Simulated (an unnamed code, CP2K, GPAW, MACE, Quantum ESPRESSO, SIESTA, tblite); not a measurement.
# CP2K runs on CsCl-type VRu, displaced supercell (54 atoms)

How do the settings of CP2K change the result for CsCl-type VRu, displaced supercell (54 atoms)? A plane-wave run serves as the yardstick.

Method: the method is named at each step, in CP2K 2026.2.

### Step 1. Starting point

The cell holds 54 atoms: 27 V and 27 Ru. Its edges and angles: a = 8.970 Å, b = 8.970 Å, c = 8.970 Å, α = 90.0°, β = 90.0°, γ = 90.0°. It derives from VRu (CsCl-type), repeated 3×3×3. CsCl-type VRu (a = 2.99 Å), 3 x 3 x 3 conventional cells; every coordinate displaced by a Gaussian of 0.02 Å. Then every atom was moved at random, 0.05 Å r.m.s. a Cartesian component.

The yardstick, on the same geometry:

```
method                 : Kohn-Sham DFT, PBE, SSSP efficiency 1.3.0 pseudopotentials, plane waves (Quantum ESPRESSO 7.5); sssp-pbe-1.3.0-efficiency, cutoffs 45/360 Ry, Γ point
r.m.s. force component : 0.5492 eV/Å
longest force          : 2.035 eV/Å
pressure               : 5.054 GPa
time                   : 1.8 min on 4 MPI ranks of Arm Neoverse V2, shared host
CPU time               : 7.1 min
```

### Step 2. PBE, DZVP-MOLOPT-SR, 800/50 Ry, diagonalisation

Method: Kohn-Sham DFT, PBE, GTH-PBE pseudopotentials, Gaussian and plane waves, DZVP-MOLOPT-SR-GTH, diagonalisation.

Contents of input.inp:

```
&GLOBAL
  PROJECT cell
  RUN_TYPE ENERGY_FORCE
  PRINT_LEVEL LOW
&END GLOBAL
&FORCE_EVAL
  METHOD QS
  STRESS_TENSOR ANALYTICAL
  &DFT
    BASIS_SET_FILE_NAME BASIS_MOLOPT
    POTENTIAL_FILE_NAME GTH_POTENTIALS
    &MGRID
      CUTOFF 800
      REL_CUTOFF 50
      NGRIDS 5
    &END MGRID
    &QS
      EPS_DEFAULT 1.0E-12
    &END QS
    &SCF
      SCF_GUESS ATOMIC
      EPS_SCF 5.0E-06
      MAX_SCF 200
      ADDED_MOS 52
      &DIAGONALIZATION
        ALGORITHM STANDARD
      &END DIAGONALIZATION
      &SMEAR ON
        METHOD FERMI_DIRAC
        ELECTRONIC_TEMPERATURE [K] 580
      &END SMEAR
      &MIXING
        METHOD BROYDEN_MIXING
        ALPHA 0.15
        NBROYDEN 12
      &END MIXING
      &PRINT
        &RESTART OFF
        &END RESTART
      &END PRINT
    &END SCF
    &XC
      &XC_FUNCTIONAL PBE
      &END XC_FUNCTIONAL
    &END XC
    &PRINT
      &MULLIKEN ON
      &END MULLIKEN
      &HIRSHFELD ON
        SHAPE_FUNCTION DENSITY
      &END HIRSHFELD
      &MO ON
        EIGENVALUES T
        OCCUPATION_NUMBERS T
        MO_INDEX_RANGE 381 404
        &EACH
          QS_SCF 0
        &END EACH
        ADD_LAST NUMERIC
      &END MO
    &END PRINT
  &END DFT
  &SUBSYS
    &CELL
      A 8.97000 0.00000 0.00000
      B 0.00000 8.97000 0.00000
      C 0.00000 0.00000 8.97000
    &END CELL
    &COORD
      V 8.94919 0.04790 0.05552
      Ru 1.57011 1.43385 1.57827
      V 0.06109 8.92371 2.95678
      Ru 1.43260 1.50400 4.59237
      V 0.00072 8.86290 5.98765
      Ru 1.45942 1.37564 7.42142
      V 8.95735 3.03688 8.89698
      Ru 1.48346 4.47576 1.46023
      V 0.02009 2.96701 3.06532
      Ru 1.49898 4.50976 4.36695
      V 8.95170 2.90727 6.03950
      Ru 1.52804 4.57551 7.55095
      V 8.88945 6.05251 8.88165
      Ru 1.40623 7.54861 1.58625
      V 8.91430 5.99106 2.91274
      Ru 1.49207 7.44815 4.48123
      V 8.94758 6.02901 5.92747
      Ru 1.45296 7.55355 7.52323
      V 3.07841 8.96157 0.10764
      Ru 4.51496 1.49925 1.54158
      V 3.07617 8.94318 3.05141
      Ru 4.47056 1.49934 4.50796
      V 3.05124 8.90030 5.95599
      Ru 4.50258 1.48086 7.58638
      V 3.01679 2.94153 0.06790
      Ru 4.46527 4.49783 1.55881
      V 2.92664 2.97275 2.99230
      Ru 4.47971 4.50429 4.42302
      V 2.98656 2.98459 6.01959
      Ru 4.55811 4.46930 7.50762
      V 2.93247 6.02533 8.85895
      Ru 4.46921 7.53184 1.51692
      V 2.99903 5.93706 2.99544
      Ru 4.57587 7.43981 4.54797
      V 3.00136 6.03268 5.98505
      Ru 4.43638 7.47273 7.52691
      V 6.01044 0.09284 0.03418
      Ru 7.49605 1.53988 1.49306
      V 5.91096 8.92721 2.93050
      Ru 7.47353 1.48355 4.47576
      V 6.05188 0.06871 5.95760
      Ru 7.49650 1.47000 7.51381
      V 6.01492 2.91381 0.07553
      Ru 7.49847 4.40723 1.45538
      V 5.97976 3.00558 3.01823
      Ru 7.53543 4.55828 4.63300
      V 5.95949 2.90655 6.06776
      Ru 7.46950 4.55210 7.44295
      V 5.95115 5.97420 8.95601
      Ru 7.47928 7.37478 1.56491
      V 5.92765 5.97402 2.95337
      Ru 7.54601 7.44680 4.55021
      V 5.85580 6.00891 6.02228
      Ru 7.41030 7.41039 7.53794
    &END COORD
    &KIND V
      BASIS_SET DZVP-MOLOPT-SR-GTH-q13
      POTENTIAL GTH-PBE-q13
    &END KIND
    &KIND Ru
      BASIS_SET DZVP-MOLOPT-SR-GTH-q16
      POTENTIAL GTH-PBE-q16
    &END KIND
  &END SUBSYS
  &PRINT
    &FORCES ON
    &END FORCES
    &STRESS_TENSOR ON
    &END STRESS_TENSOR
  &END PRINT
&END FORCE_EVAL
```

The run is started by

```console
OMP_NUM_THREADS=1 mpirun -np 4 cp2k.psmp -i input.inp > output.txt
```

Numbers of over 12 decimals in the logs are rounded to 6 here.

Log:

```text
CP2K| version string:                                       CP2K version 2026.2
 CP2K| Input file name                                                 input.inp
 GLOBAL| Basis set file name                                        BASIS_MOLOPT
 GLOBAL| Potential file name                                      GTH_POTENTIALS
 GLOBAL| Run type                                                   ENERGY_FORCE
 GLOBAL| Total number of message passing processes                             4
 GLOBAL| Number of threads for this process                                    1
 TOTAL NUMBERS AND MAXIMUM NUMBERS
  Total number of            - Atomic kinds:                                   2
                             - Atoms:                                         54
                             - Shell sets:                                    54
                             - Shells:                                       432
                             - Primitive Cartesian functions:                351
                             - Cartesian basis functions:                   1674
                             - Spherical basis functions:                   1404
  Maximum angular momentum of- Orbital basis functions:                        3
                             - Local part of the GTH pseudopotential:          2
                             - Non-local part of the GTH pseudopotential:      4
 SCF PARAMETERS         Density guess:                                    ATOMIC
                        max_scf:                                             200
                        eps_scf:                                        5.00E-06
                        added MOs                                        52    0
                        Mixing method:                            BROYDEN_MIXING
                                                charge density mixing in g-space
                        Smear method:                                FERMI_DIRAC
                        Electronic temperature [K]:                        580.0
                        Electronic temperature [a.u.]:                  1.84E-03
                        Accuracy threshold:                             1.00E-10
 Extrapolation method: initial_guess
 Number of electrons:                                                        783
 Number of occupied orbitals:                                                392
 Number of molecular orbitals:                                               444
 Number of orbital functions:                                               1404
 Number of independent orbital functions:                                   1404
 SCF WAVEFUNCTION OPTIMIZATION
  Step     Update method      Convergence         Total energy    Change
     1 NoMix/Diag. 0.15E+00     0.72408801     -4517.6546390259 -4.52E+03
 *** the last MO => Add more MOs for proper smearing.                   ***
     2 Broy./Diag. 0.15E+00     0.40878414     -4552.3226403953 -3.47E+01
 *** the last MO => Add more MOs for proper smearing.                   ***
     3 Broy./Diag. 0.15E+00     0.16525607     -4549.7881658941  2.53E+00
 *** the last MO => Add more MOs for proper smearing.                   ***
     4 Broy./Diag. 0.15E+00     0.45962599     -4528.0666499234  2.17E+01
[...]
*** the last MO => Add more MOs for proper smearing.                   ***
    28 Broy./Diag. 0.15E+00     0.00000638     -4490.2382416852  2.45E-04
 *** the last MO => Add more MOs for proper smearing.                   ***
    29 Broy./Diag. 0.15E+00     0.00000352     -4490.2382091562  3.25E-05
  *** SCF run converged in    29 steps ***
  Electronic density on regular grids:       -782.9999999991        0.0000000009
  Core density on regular grids:              782.9999999997       -0.0000000003
  Total charge density on r-space grids:        0.0000000005
  Total charge density g-space grids:           0.0000000005
  Overlap energy of the core charge distribution:               9e-13
  Self energy of the core charge distribution:              -7967.039195
  Core Hamiltonian energy:                                   1958.102878
  Hartree energy:                                            2025.243577
  Exchange-correlation energy:                               -506.519826
  Electronic entropic energy:                                  -0.025643
  Fermi energy:                                                 0.606733
  Total energy:                                             -4490.238209
  Total energy (extrapolated to T->0):                      -4490.225388
 MO| EIGENVALUES AND OCCUPATION NUMBERS
 MO|
 MO|  Index      Eigenvalue [a.u.]        Eigenvalue [eV]             Occupation
 MO|    381               0.574303              15.627591               2.000000
 MO|    382               0.575100              15.649271               2.000000
 MO|    383               0.577660              15.718920               2.000000
[...]
MO|    403               0.615096              16.737610               0.020847
 MO|    404               0.615526              16.749321               0.016528
 MO| Sum:                                                             783.000000
 MO| E(Fermi):            0.606733 a.u.         16.510037 eV
 !-----------------------------------------------------------------------------!
                     Mulliken Population Analysis
 #  Atom  Element  Kind  Atomic population                           Net charge
       1     V        1         13.158593                             -0.158593
       2     Ru       2         15.870952                              0.129048
       3     V        1         13.114430                             -0.114430
[...]
53     V        1         13.106948                             -0.106948
      54     Ru       2         15.857766                              0.142234
 # Total charge                            783.000000                 -0.000000
 !-----------------------------------------------------------------------------!
 !-----------------------------------------------------------------------------!
                           Hirshfeld Charges
  #Atom  Element  Kind  Ref Charge     Population                    Net charge
      1       V      1      13.000         13.065                        -0.065
      2       Ru     2      16.000         15.934                         0.066
      3       V      1      13.000         13.063                        -0.063
[...]
53       V      1      13.000         13.065                        -0.065
     54       Ru     2      16.000         15.935                         0.065
  Total Charge                                                           -0.000
 !-----------------------------------------------------------------------------!
 ENERGY| Total FORCE_EVAL ( QS ) energy [hartree]          -4490.238306
 FORCES| Atomic forces [hartree/bohr]
 FORCES|   Atom     x               y               z               |f|
 FORCES|      1 -4.81426814E-03 -4.07497144E-03 -3.39252066E-03   7.16182703E-03
 FORCES|      2 -6.78227310E-03  1.56475832E-02 -1.16006825E-02   2.06257587E-02
 FORCES|      3 -2.05984210E-02  1.48946408E-02  1.27743947E-02   2.84487334E-02
[...]
FORCES|     53  6.06249942E-03 -4.11429258E-03 -8.52629084E-03   1.12418387E-02
 FORCES|     54  1.38895637E-03  1.89357030E-02 -3.42616040E-03   1.92932274E-02
 FORCES| Sum     1.44119746E-05 -5.00423386E-05 -6.70952946E-05
 FORCES| Total atomic force                                       8.49336165E-05
 STRESS| Analytical stress tensor [bar]
 STRESS|                        x                   y                   z
 STRESS|      x        4.60291401047E+04   3.51932066339E+02   1.96899732756E+03
 STRESS|      y        3.51932066339E+02   5.13136426745E+04   5.15477800291E+02
 STRESS|      z        1.96899732756E+03   5.15477800291E+02   5.31281651928E+04
 STRESS| 1/3 Trace                                             5.01569826573E+04
```

Banners, paths, timers and routine set-up lines are dropped from the logs unmarked, and long logs keep their key lines alone; longer cuts are marked.

Against the reference:

| Item | Value |
| --- | --- |
| r.m.s. force component | 0.5501 eV/Å |
| r.m.s. difference of force components | 11 meV/Å |
| longest difference of force vectors | 33.82 meV/Å |
| force difference over r.m.s. force | 2.003 % |
| slope of forces against the reference's | 1.001 |
| correlation of force components | 0.9998 |
| pressure | 5.016 GPa |
| pressure difference | -0.038 GPa |

Length of the force difference by element (eV/Å):

```csv
element,atoms,mean,most
Ru,27,0.019,0.034
V,27,0.016,0.034
```

The surroundings of Ru14, which bears the longest force, nearest first, numbered as they follow in the input and with coordinates relative to it.

```csv
atom,x,y,z,distance (Å),bonds,Hirshfeld charge (e),Fx,Fy,Fz (eV/Å)
Ru14,0.00,0.00,0.00,0.00,14,0.06,1.31,-1.27,-0.92
V3,-1.35,1.38,1.37,2.36,14,-0.06,-1.06,0.77,0.66
V15,-1.46,-1.56,1.33,2.51,14,-0.07,-0.02,-0.71,-0.05
V1,-1.43,1.47,-1.53,2.56,14,-0.07,-0.25,-0.21,-0.17
V21,1.67,1.39,1.47,2.62,14,-0.07,-0.79,0.07,0.07
V19,1.67,1.41,-1.48,2.64,14,-0.06,-1.09,-0.12,-0.98
V33,1.59,-1.61,1.41,2.67,14,-0.06,-0.09,0.63,-0.20
V13,-1.49,-1.50,-1.67,2.69,14,-0.07,0.84,-0.18,0.51
V31,1.53,-1.52,-1.70,2.74,14,-0.06,0.33,-0.56,0.91
Ru2,0.16,2.86,-0.01,2.86,14,0.07,-0.35,0.80,-0.60
Ru16,0.09,-0.10,2.89,2.90,14,0.07,0.39,0.35,0.06
Ru50,-2.90,-0.17,-0.02,2.90,14,0.06,-0.44,0.76,-0.24
Ru18,0.05,0.00,-3.03,3.03,14,0.07,0.13,-0.42,0.12
Ru32,3.06,-0.02,-0.07,3.06,14,0.06,-0.08,-0.67,-0.24
Ru8,0.08,-3.07,-0.13,3.08,14,0.07,-0.09,0.04,0.54
```

Forces lie 2.0 % from the reference's.

### Step 3. PBE, SZV-MOLOPT-SR, 800/50 Ry, diagonalisation

Method: Kohn-Sham DFT, PBE, GTH-PBE pseudopotentials, Gaussian and plane waves, SZV-MOLOPT-SR-GTH, diagonalisation.

Changes to input.inp since step 2:

```diff
@@ -23,3 +23,3 @@
       MAX_SCF 200
-      ADDED_MOS 52
+      ADDED_MOS 27
       &DIAGONALIZATION
@@ -68,7 +68,8 @@
     &END CELL
-    &COORD
-[... 54 atom lines left out: the same atoms as in the first run ...]
-    &END COORD
+    &TOPOLOGY
+      COORD_FILE_NAME structure.xyz
+      COORD_FILE_FORMAT XYZ
+    &END TOPOLOGY
     &KIND V
-      BASIS_SET DZVP-MOLOPT-SR-GTH-q13
+      BASIS_SET SZV-MOLOPT-SR-GTH-q13
       POTENTIAL GTH-PBE-q13
@@ -76,3 +77,3 @@
     &KIND Ru
-      BASIS_SET DZVP-MOLOPT-SR-GTH-q16
+      BASIS_SET SZV-MOLOPT-SR-GTH-q16
       POTENTIAL GTH-PBE-q16
```

Contents of structure.xyz:

```xyz
54

V 8.94919 0.04790 0.05552
Ru 1.57011 1.43385 1.57827
V 0.06109 8.92371 2.95678
Ru 1.43260 1.50400 4.59237
V 0.00072 8.86290 5.98765
Ru 1.45942 1.37564 7.42142
V 8.95735 3.03688 8.89698
Ru 1.48346 4.47576 1.46023
V 0.02009 2.96701 3.06532
Ru 1.49898 4.50976 4.36695
V 8.95170 2.90727 6.03950
Ru 1.52804 4.57551 7.55095
V 8.88945 6.05251 8.88165
Ru 1.40623 7.54861 1.58625
V 8.91430 5.99106 2.91274
Ru 1.49207 7.44815 4.48123
V 8.94758 6.02901 5.92747
Ru 1.45296 7.55355 7.52323
V 3.07841 8.96157 0.10764
Ru 4.51496 1.49925 1.54158
[... 30 atom lines left out ...]
V 5.92765 5.97402 2.95337
Ru 7.54601 7.44680 4.55021
V 5.85580 6.00891 6.02228
Ru 7.41030 7.41039 7.53794
```

The run is started by

```console
OMP_NUM_THREADS=2 cp2k.psmp -i input.inp > output.txt
```

Log:

```text
CP2K| version string:                                       CP2K version 2026.2
 CP2K| Input file name                                                 input.inp
 GLOBAL| Basis set file name                                        BASIS_MOLOPT
 GLOBAL| Potential file name                                      GTH_POTENTIALS
 GLOBAL| Run type                                                   ENERGY_FORCE
 GLOBAL| Total number of message passing processes                             1
 GLOBAL| Number of threads for this process                                    2
 TOTAL NUMBERS AND MAXIMUM NUMBERS
  Total number of            - Atomic kinds:                                   2
                             - Atoms:                                         54
[... lines left out ...]
                        Smear method:                                FERMI_DIRAC
[... lines left out ...]
 Number of electrons:                                                        783
[... lines left out ...]
  Step     Update method    Convergence         Total energy    Change
[... lines left out ...]
  *** SCF run converged in    25 steps ***
[... lines left out ...]
  Fermi energy:                                                 0.670055
  Total energy:                                             -4486.300661
  Total energy (extrapolated to T->0):                      -4486.290028
[... lines left out ...]
 MO| E(Fermi):            0.670055 a.u.         18.233127 eV
[... lines left out ...]
 !-----------------------------------------------------------------------------!
 !-----------------------------------------------------------------------------!
                           Hirshfeld Charges
  #Atom  Element  Kind  Ref Charge     Population                    Net charge
      1       V      1      13.000         13.051                        -0.051
      2       Ru     2      16.000         15.948                         0.052
      3       V      1      13.000         13.050                        -0.050
[...]
53       V      1      13.000         13.053                        -0.053
     54       Ru     2      16.000         15.949                         0.051
  Total Charge                                                           -0.000
 !-----------------------------------------------------------------------------!
 ENERGY| Total FORCE_EVAL ( QS ) energy [hartree]          -4486.300447
 FORCES| Atomic forces [hartree/bohr]
 FORCES|   Atom     x               y               z               |f|
 FORCES|      1 -5.58361526E-03 -2.29807416E-03 -2.20517280E-03   6.42811724E-03
 FORCES|      2 -5.84747681E-03  1.40675746E-02 -1.11219034E-02   1.88623003E-02
 FORCES|      3 -1.91962978E-02  1.58032666E-02  9.71843671E-03   2.66962375E-02
[...]
FORCES|     53 -2.50188244E-03 -7.91658738E-04 -1.33662725E-02   1.36214309E-02
 FORCES|     54  3.09987763E-04  1.50358726E-02  9.26228307E-05   1.50393529E-02
 FORCES| Sum     2.45482420E-05 -1.15317558E-04 -1.10787317E-04
 FORCES| Total atomic force                                       1.61785614E-04
 STRESS| Analytical stress tensor [bar]
 STRESS|                        x                   y                   z
 STRESS|      x        1.49298103190E+05   4.06962555759E+02   2.33706071686E+03
 STRESS|      y        4.06962555759E+02   1.50627789117E+05   9.66269089292E+02
 STRESS|      z        2.33706071686E+03   9.66269089292E+02   1.53961870805E+05
 STRESS| 1/3 Trace                                             1.51295921037E+05
```

Numbers from this run, and their distance from the reference:

```
r.m.s. force component                  : 0.5235 eV/Å
r.m.s. difference of force components   : 139.5 meV/Å
longest difference of force vectors     : 529.8 meV/Å
force difference over r.m.s. force      : 25.4 %
slope of forces against the reference's : 0.9221
correlation of force components         : 0.9673
pressure                                : 15.13 GPa
pressure difference                     : 10.08 GPa
```

This is a coarse setting, run to see what it loses.

Against the first run (2.0 %), the force difference from the reference is 25 %, with 540 basis functions against 1404: the smaller basis costs accuracy.

(Continued in part 2 of 2.)

[Also dropped from logs without a mark: logging warnings of Python, and SIESTA's first energy breakdown and zero terms.]

[Logs are printed without paths, hosts, clocks, repeated set-up lines and the standing remarks that a program may print on its own settings, such as how far it seeks lower states.]

[Hosts, paths, dates, database ids (printed as entryN), source tags and the programs' standing remarks are cut or masked in the printed files.]
